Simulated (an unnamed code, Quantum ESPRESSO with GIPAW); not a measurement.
**Solid-state NMR of BaO2 by GIPAW**

The task is to compute the NMR parameters of BaO2 site by site.

Program: Quantum ESPRESSO with GIPAW 8.0dev (patched build). Level of theory: DFT, PBEsol, plane-wave PAW (pslibrary 1.0.0 recipes), scalar-relativistic, GIPAW; a patched development version of the program. Results are calculated unless marked as measured.

**1. Set-up**

The structure is orthorhombic, space group Cmmm (No. 65). The conventional cell has a = 3.875 Å, b = 7.921 Å, c = 3.664 Å, α = 90.00°, β = 90.00°, γ = 90.00°. Nearest to Ba lie 8 O at 2.77 Å. O has 1 O at 1.50 Å and 4 Ba at 2.77 Å nearest. Farther neighbours and most contacts between anions are not listed.

The cell is a computed entry of the Materials Project; it need not be the form that is stable at ambient conditions.

This structure had its atoms relaxed beforehand (DFT, PBEsol, plane-wave PAW (pslibrary 1.0.0 recipes), Quantum ESPRESSO with GIPAW), starting from the database entry, since shieldings follow bond lengths closely.

**2. Ground state**

The shielding is a linear response of the occupied states, which this run provides. It is converged far beyond what an energy needs, since the response uses the wavefunctions themselves. No empty states are asked for: the response is solved without them. The mesh has a spacing of 0.37 Å⁻¹ at most. The PAW files were made with ld1.x from the pslibrary 1.0.0 recipes, with GIPAW reconstruction switched on.

The input, scf.in:

```
&control
  calculation = 'scf'
  prefix = 'x'
  outdir = './tmp/'
  pseudo_dir = './'
/
&system
  ibrav = 0
  nat = 3
  ntyp = 2
  ecutwfc = 55
  ecutrho = 330
  nbnd = 11
/
&electrons
  conv_thr = 1.0d-10
  mixing_beta = 0.7
  electron_maxstep = 100
/
ATOMIC_SPECIES
  Ba 137.327 Ba.pbesol-spn-kjpaw_psl.1.0.0-gipaw.UPF
  O 15.999 O.pbesol-n-kjpaw_psl.1.0.0-gipaw.UPF
CELL_PARAMETERS angstrom
  1.93770000 -3.96046900 0.00000000
  1.93770000 3.96046900 0.00000000
  0.00000000 0.00000000 3.66374000
ATOMIC_POSITIONS crystal
  Ba 0.00000000 0.00000000 0.00000000
  O 0.59484386 0.40515614 0.50000000
  O 0.40515614 0.59484386 0.50000000
K_POINTS automatic
  5 5 5 0 0 0
```

The run is started by

```bash
$ mpirun -np 2 pw.x -nk 2 -in scf.in > scf.out
```

Log:

```text
[...]
as large as its charge; the limit is 4.5
     Functions over the limit replaced by smooth ones with the moment of the charge, as mend_augmentation asks: 4
     This moves results (see INPUT_PW). Waves and levels in the save fit builds from 8.0dev_s219 on
     using ibrav=0 with symmetry is DISCOURAGED, use correct ibrav instead

     bravais-lattice index     =            0
     lattice parameter (alat)  =       8.3320  a.u.
     unit-cell volume          =     379.4761 (a.u.)^3
     number of atoms/cell      =            3
     number of atomic types    =            2
     number of electrons       =        22.00
     number of Kohn-Sham states=           11
     kinetic-energy cutoff     =      55.0000  Ry
     charge density cutoff     =     330.0000  Ry
     scf convergence threshold =      1.0E-10
     mixing beta               =       0.7000
     number of iterations used =            8  plain     mixing
     Exchange-correlation= SLA-PW-PSX-PSC
                           (   1   4  10   8   0   0   0)
[...]
Ba               10.00   137.32700     Ba( 1.00)
     O                 6.00    15.99900     O ( 1.00)

      8 Sym. Ops., with inversion, found
[...]
number of k points=    27
[...]
Dense  grid:    38379 G-vectors     FFT dimensions: (  50,  50,  45)

     Smooth grid:    20959 G-vectors     FFT dimensions: (  40,  40,  36)

     Check: negative core charge=   -0.000003

     Initial potential from superposition of free atoms

     starting charge      21.9843, renormalised to      22.0000
     Starting wfcs are   13 randomized atomic wfcs

     Self-consistent Calculation

     iteration #  1     ecut=    55.00 Ry     beta= 0.70
     Davidson diagonalization with overlap
     ethr =  1.00E-02,  avg # of iterations =  1.3

     total energy              =    -511.62991564 Ry
     estimated scf accuracy    <       0.72350600 Ry

     iteration #  2     ecut=    55.00 Ry     beta= 0.70
     Davidson diagonalization with overlap
     ethr =  3.29E-03,  avg # of iterations =  6.8

     total energy              =    -511.94581706 Ry
     estimated scf accuracy    <       1.27845155 Ry

     iteration #  3     ecut=    55.00 Ry     beta= 0.70
     Davidson diagonalization with overlap
     ethr =  3.29E-03,  avg # of iterations =  3.0

     total energy              =    -511.88971992 Ry
     estimated scf accuracy    <       0.25620287 Ry

[...]
total energy              =    -512.15628208 Ry
[...]
iteration # 52     ecut=    55.00 Ry     beta= 0.70
     Davidson diagonalization with overlap
     ethr =  1.16E-12,  avg # of iterations =  1.7

     total energy              =    -512.15628208 Ry
     estimated scf accuracy    <          1.1E-10 Ry

     iteration # 53     ecut=    55.00 Ry     beta= 0.70
     Davidson diagonalization with overlap
     ethr =  5.07E-13,  avg # of iterations =  4.6

     End of self-consistent calculation
     [one-electron energies left out]

!    total energy              =    -512.15628208 Ry
     total all-electron energy =    -16565.030239 Ry
     estimated scf accuracy    <          5.8E-12 Ry

     The total energy is the sum of the following terms:
     one-electron contribution =     -31.83893655 Ry
     hartree contribution      =      29.39723378 Ry
     xc contribution           =     -34.81394167 Ry
     ewald contribution        =     -87.93338392 Ry
     one-center paw contrib.   =    -386.96725373 Ry

     convergence has been achieved in  53 iterations
[...]
JOB DONE.
```

It converged in 53 cycles to an estimated accuracy of 6e-12 Ry, on 27 irreducible k-points.

**3. GIPAW: job nmr**

The job finds the current that a weak uniform field induces (applied as a long wave, q_gipaw) and the field that this current makes at each nucleus. On atoms with p or d valence electrons much of the paramagnetic part arises close to the nucleus, where the PAW partial waves rebuild the true states. pawproj makes the reconstruction use the PAW data sets' own projectors.

The input, nmr.in:

```
&inputgipaw
  job = 'nmr'
  prefix = 'x'
  tmp_dir = './tmp/'
  restart_mode = 'from_scratch'
  verbosity = 'low'
  q_gipaw = 0.01
  spline_ps = .true.
  conv_threshold = 1.0d-14
  use_nmr_macroscopic_shape = .false.
  pawproj(1) = .true.
  pawproj(2) = .true.
/
```

The run is started by

```bash
$ mpirun -np 2 gipaw.x -in nmr.in > nmr.out
```

Log:

```text
[banner, memory and clock lines left out]
[a note of our patched build left out]

     Parallelizing q-star over 1 images

     IMPORTANT: XC functional enforced from input :
     Exchange-correlation= PBESOL
                           (   1   4  10   8   0   0   0)
     Any further DFT definition will be discarded
     Please, verify this is what you really want

     In Ba.pbesol-spn-kjpaw_psl.1.0.0-gipaw.UPF the largest augmentation function (projectors 4 and 5, L = 2) is 20.3 times
     as large as its charge; the limit is 4.5
     Functions over the limit replaced by smooth ones with the moment of the charge, as in the saved run: 4

     Check: negative core charge=   -0.000003
[...]
projs nearly linearly dependent: l=0  n1,n2= 1, 2  s=  0.99040722
[...]
alpha_pv=     53.0874 eV

     spline_ps is .false., expect some extrapolation errors

     q-space interpolation up to    66.00 Rydberg

     GIPAW job: nmr
     NMR macroscopic correction: no
[...]
Computing the magnetic susceptibility     isolve=0    ethr=  0.1000E-13
     Starting from scratch
     k-point #    1 of    27      pool #  1
[...]
End of magnetic susceptibility calculation

     f-sum rule (1st term):
           -23.8499          0.0000          0.0000
             0.0000        -23.9780          0.0000
             0.0000          0.0000        -23.8532

     f-sum rule (2nd term):
            -0.0736         -0.0000          0.0000
             0.0000          0.0593          0.0000
             0.0000          0.0000         -0.0731

     f-sum rule (should be   -23.9211):
           -23.9235          0.0000          0.0000
             0.0000        -23.9188          0.0000
             0.0000          0.0000        -23.9264

[... susceptibilities left out ...]
     Contributions to the NMR chemical shifts: -------------------------------

     Macroscopic shape contribution in ppm:                    0.00
             0.0000          0.0000          0.0000
             0.0000          0.0000          0.0000
             0.0000          0.0000          0.0000

     Core contribution in ppm:

     Atom  1  Ba  pos: (  0.000000  0.000000  0.000000)  core sigma:        6128.20
     Atom  2  O   pos: (  0.439479 -0.170388  0.415477)  core sigma:         270.50
     Atom  3  O   pos: (  0.439479  0.170388  0.415477)  core sigma:         270.50

     Bare contribution in ppm:

     Atom  1  Ba  pos: (  0.000000  0.000000  0.000000)  bare sigma:          98.99
[...]
Atom  2  O   pos: (  0.439479 -0.170388  0.415477)  bare sigma:         -31.45
[...]
Atom  3  O   pos: (  0.439479  0.170388  0.415477)  bare sigma:         -31.45
[...]
Diamagnetic contribution in ppm:

     Atom  1  Ba  pos: (  0.000000  0.000000  0.000000)  dia sigma:         -38.21
[...]
Atom  2  O   pos: (  0.439479 -0.170388  0.415477)  dia sigma:          16.40
[...]
Atom  3  O   pos: (  0.439479  0.170388  0.415477)  dia sigma:          16.40
[...]
Paramagnetic contribution in ppm:

     Atom  1  Ba  pos: (  0.000000  0.000000  0.000000)  para sigma:       -3456.69
[...]
Atom  2  O   pos: (  0.439479 -0.170388  0.415477)  para sigma:        -112.14
[...]
Atom  3  O   pos: (  0.439479  0.170388  0.415477)  para sigma:        -112.14
[...]
Paramagnetic US occ-occ contribution in ppm:

     Atom  1  Ba  pos: (  0.000000  0.000000  0.000000)  para_oo sigma:          -3.35
[...]
Atom  2  O   pos: (  0.439479 -0.170388  0.415477)  para_oo sigma:           1.10
[...]
Atom  3  O   pos: (  0.439479  0.170388  0.415477)  para_oo sigma:           1.10
[...]
Paramagnetic US L_R Q_R contribution in ppm:

     Atom  1  Ba  pos: (  0.000000  0.000000  0.000000)  para_lq sigma:        2453.90
[...]
Atom  2  O   pos: (  0.439479 -0.170388  0.415477)  para_lq sigma:        -232.09
[...]
Atom  3  O   pos: (  0.439479  0.170388  0.415477)  para_lq sigma:        -232.09
[...]
Total NMR chemical shifts in ppm: ---------------------------------------
     (adopting the Simpson convention for anisotropy and asymmetry)-----------

     Atom  1  Ba  pos: (  0.000000  0.000000  0.000000)  Total sigma:        5182.84
          5468.0667          0.0000         -0.0000
            -0.0000       4575.2757         -0.0000
             0.0000         -0.0000       5505.1747

     Ba      1    anisotropy:   -911.35    eta:    0.0611
[...]
Atom  2  O   pos: (  0.439479 -0.170388  0.415477)  Total sigma:         -87.67
          -151.4867         -0.0000          0.0000
            -0.0000         15.4202         -0.0000
             0.0000         -0.0000       -126.9552

     O       2    anisotropy:    154.64    eta:    0.2380
[...]
Atom  3  O   pos: (  0.439479  0.170388  0.415477)  Total sigma:         -87.67
[... its tensor is left out ...]
```

The f-sum rule is met to 0.0053 of 23.9 (0.02 %). Converged shieldings require that this miss be small, but a small miss does not prove them. This build smooths some augmentation functions of the files as it reads them, which, it says, moves results; by how much was not measured here.

From the symmetric part of each tensor, with principal values σ11 ≤ σ22 ≤ σ33: σ_iso is their mean, the span is σ33 − σ11 and the skew 3(σ_iso − σ22)/span. (gipaw.x prints an anisotropy in another convention.)

| site | atom no. | atoms in cell | σ_iso (ppm) | span (ppm) | skew |
| --- | --- | --- | --- | --- | --- |
| Ba | 1 | 1 | 5183 | 930 | -0.92 |
| O | 2 | 2 | -87.7 | 166.9 | 0.71 |

The macroscopic shape term is switched off. For a spherical sample the valence susceptibility of this run would add about 8 ppm to every site, a rough estimate, since the susceptibility converges slowly and lacks part of the PAW terms. Differences within the crystal don't depend on it, but shieldings of different compounds can't be compared to better than a few ppm without it.

In this run the largest span among the lighter atoms is that of O (site symmetry m2m), with principal values -151.5, -127.0 and 15.4 ppm. On O the most shielded direction lies along its short bond to O: a field along the bond can't mix the bonding orbital with those across it, so the paramagnetic term is smallest there.

How the isotropic values are made up (ppm). The core part is that of the free atom's core; bare is the current of the smooth valence states; the last two are what the PAW spheres add to the diamagnetic and the paramagnetic current:

| site | core | bare | reconstruction, dia | reconstruction, para |
| --- | --- | --- | --- | --- |
| Ba | 6128.2 | 99.0 | -38.2 | -1006.1 |
| O | 270.5 | -31.5 | 16.4 | -343.1 |

**4. Electric field gradients**

17O and 137Ba have a quadrupole moment, which couples to the field gradient and broadens the lines. The gradient is a property of the ground-state density and needs no response; it is taken from a second code that counts the whole PAW charge. C_Q = eQV_zz/h, with Q = -0.02558 barn for 17O, 0.236 barn for 137Ba.

This step: DFT, PBEsol, plane-wave PAW, default files (PAW set soft_2), scalar-relativistic, field gradients (unnamed code), on the same atoms.

The input, input.yaml:

```yaml
crystal:
  lattice:
    - [1.9377, -3.960469, 0.0]
    - [1.9377, 3.960469, 0.0]
    - [0.0, 0.0, 3.66374]
  atoms:
    - { symbol: Ba, position: [0.0, 0.0, 0.0] }
    - { symbol: O, position: [0.59484386, 0.40515614, 0.5] }
    - { symbol: O, position: [0.40515614, 0.59484386, 0.5] }
kpoints:
  mp_grid: { grid: [5, 5, 5] }
scf:
  occupations: { method: fixed }
hamiltonian:
  xc: pbesol
output:
  forces: false
  stress: false
  efg: { quadrupole_moments_barn: { Ba: 0.236, O: -0.02558 } }
```

The run is started by

```bash
$ dft run input.yaml --threads 2 --pin off --max-ram 4096MiB --backend cpu --events-out ev --progress --plain --runs-dir out
```

Log:

```text
[... set-up, SCF cycles and energies left out ...]
--- PAW observables at the nuclei: V_zz in 10²¹ V/m², potentials from the cell's mean, atoms counted from 1 ---
  atom   1  Ba V_zz =   +12.253228   η = 0.6070   by run symmetry: allowed   C_q = +69.9225 MHz
  atom   2  O  V_zz =   +27.356414   η = 0.0217   by run symmetry: allowed   C_q = -16.9205 MHz
  atom   3  O  V_zz =   +27.356414   η = 0.0217   by run symmetry: allowed   C_q = -16.9205 MHz
[the lines on potentials at the nuclei are left out]
```

Elapsed: 2.6 s, on 2 threads; peak memory 0.34 GiB; 3.7 s of CPU time.

gipaw.x (job efg) gives them too; on PAW files it lacks the augmentation charge of neighbouring atoms. V_zz in 10²¹ V/m²:

| site | unnamed code | gipaw.x | η_Q, first | η_Q, second |
| --- | --- | --- | --- | --- |
| Ba | 12.253 | 12.633 | 0.61 | 0.58 |
| O | 27.356 | 28.538 | 0.02 | 0.02 |

Gradients over 0.05 agree within 5 %.

The coupling of 137Ba on Ba (spin 3/2, C_Q 69.92 MHz) is strong: ν_Q = 3C_Q/[2I(2I−1)] reaches 78 % of the Zeeman splitting at 9.4 T. Second-order theory fails there; such lines are recorded static at high field, or by NQR.

**5. Sites, surroundings and shifts**

Covalently bonded atoms count as neighbours within 1.18 times the sum of their radii. Otherwise a cation's neighbours lie within 1.2 times its shortest bond (1.3 for large cations, each anion's radius taken off where they differ), and an anion's are the cations that count it.

| site | atom no. | atoms in cell | surroundings | bonds (Å) | σ_iso (ppm) | C_Q (MHz) | η_Q |
| --- | --- | --- | --- | --- | --- | --- | --- |
| Ba | 1 | 1 | BaO8 | 2.770 | 5183 | 69.9 | 0.61 |
| O | 2 | 2 | bound to OBa4 | 1.50 to 2.77 | -87.7 | -16.92 | 0.02 |

Simulated spectrum: 17O static powder, 14.1 T (81.4 MHz), central transition to second order, lines broadened by 29 ppm; the axis counts ppm from the isotropic position of O, as −Δσ; rigid lattice, with dipolar and J couplings and satellite transitions left out.

```
offset (ppm)  intensity
         717       0.00
         661       0.00
         605       0.01
         549       0.32
         528       0.78
         498       0.49
         442       0.31
         386       0.25
         334       0.22
         278       0.19
         222       0.18
         170       0.17
         114       0.17
          58       0.16
           2       0.15
         -49       0.15
        -105       0.17
        -161       0.20
        -213       0.21
        -269       0.21
        -325       0.21
        -377       0.21
        -433       0.22
        -489       0.23
        -545       0.24
        -596       0.26
        -652       0.28
        -708       0.32
        -760       0.37
        -816       0.47
        -872       0.87
        -885       1.00
        -924       0.19
        -980       0.01
       -1036       0.00
       -1087       0.00
```

Most prominent maxima (ppm: height): 528: 0.78, -885: 1.00.

**6. Result**

Each row names what was changed: the structure as given shows what the relaxation did; another cell volume at fixed fractional coordinates shows the pull of bond length; another file of one element tests how much hangs on the way the file is built; another cutoff tests the basis.

Changes of σ_iso (ppm) against the run above (PBEsol, cutoffs 55 and 330 Ry, mesh 5×5×5).

| run | f-sum miss | Ba | O |
| --- | --- | --- | --- |
| structure as given | 0.0050 | -8.4 | -22.9 |
| volume × 1.040 | 0.0050 | +50.7 | -16.1 |
| file O.pbesol-nl-kjpaw | 0.0052 | -0.0 | -0.7 |
| cutoffs 45 and 330 Ry (coarse on purpose) | 0.0055 | +0.3 | -0.5 |

The largest move is +50.7 ppm, on Ba, from volume × 1.040.

**7. Outcome**

```yaml
17o_shielding_without_shape_term: -87.7 ppm
17o_size_of_c_q: 16.92 MHz
137ba_shielding_without_shape_term: 5183 ppm
137ba_size_of_c_q: 69.92 MHz
```

**Reading.** 17O has one site (bound to OBa4), with isotropic shielding -87.7 ppm (shape term left out) and C_Q -16.92 MHz. A shift needs a reference, δ = σ_ref − σ, fixed on measured compounds; for 17O of this kind at this level too few were at hand, or they scattered too widely about a line, so none is given. A finer mesh and a higher cutoff were not carried through on these files. The run with cutoffs 45 and 330 Ry is off by 0.50 ppm on O. Spin-orbit coupling is missing, which matters for Ba; it can also move field gradients at such atoms, by some per cent and up to a factor of two. The scalar-relativistic files are used with non-relativistic response operators, which weighs most on the heavy atoms' own shieldings. In PBE checks against another PAW code, field gradients made this way came out 2 to 6 % larger on O (three silicas and corundum) and 10 % smaller on Al (corundum alone). This build of gipaw.x prints that it is not audited and that its numbers are no references by themselves. It also reports spline_ps as false although the input sets it; why was not traced. Without spin-orbit coupling, gradients at and beside the heavy atoms are unsure. 1 further run of this session failed or came with warnings and is not shown (1 ended with a warning from the program).

[Banner, clock, file and message-heading lines were taken out of the pw.x and gipaw.x logs.]

[Logs are printed without paths, hosts, clocks, repeated set-up lines and the standing remarks that a program may print on its own settings, such as how far it seeks lower states.]

[Hosts, paths, dates, database ids (printed as entryN), source tags and the programs' standing remarks are cut or masked in the printed files.]

[Where no reference line passes its bar on scatter, no shift is given, so a measured shift of this compound may stand uncompared.]
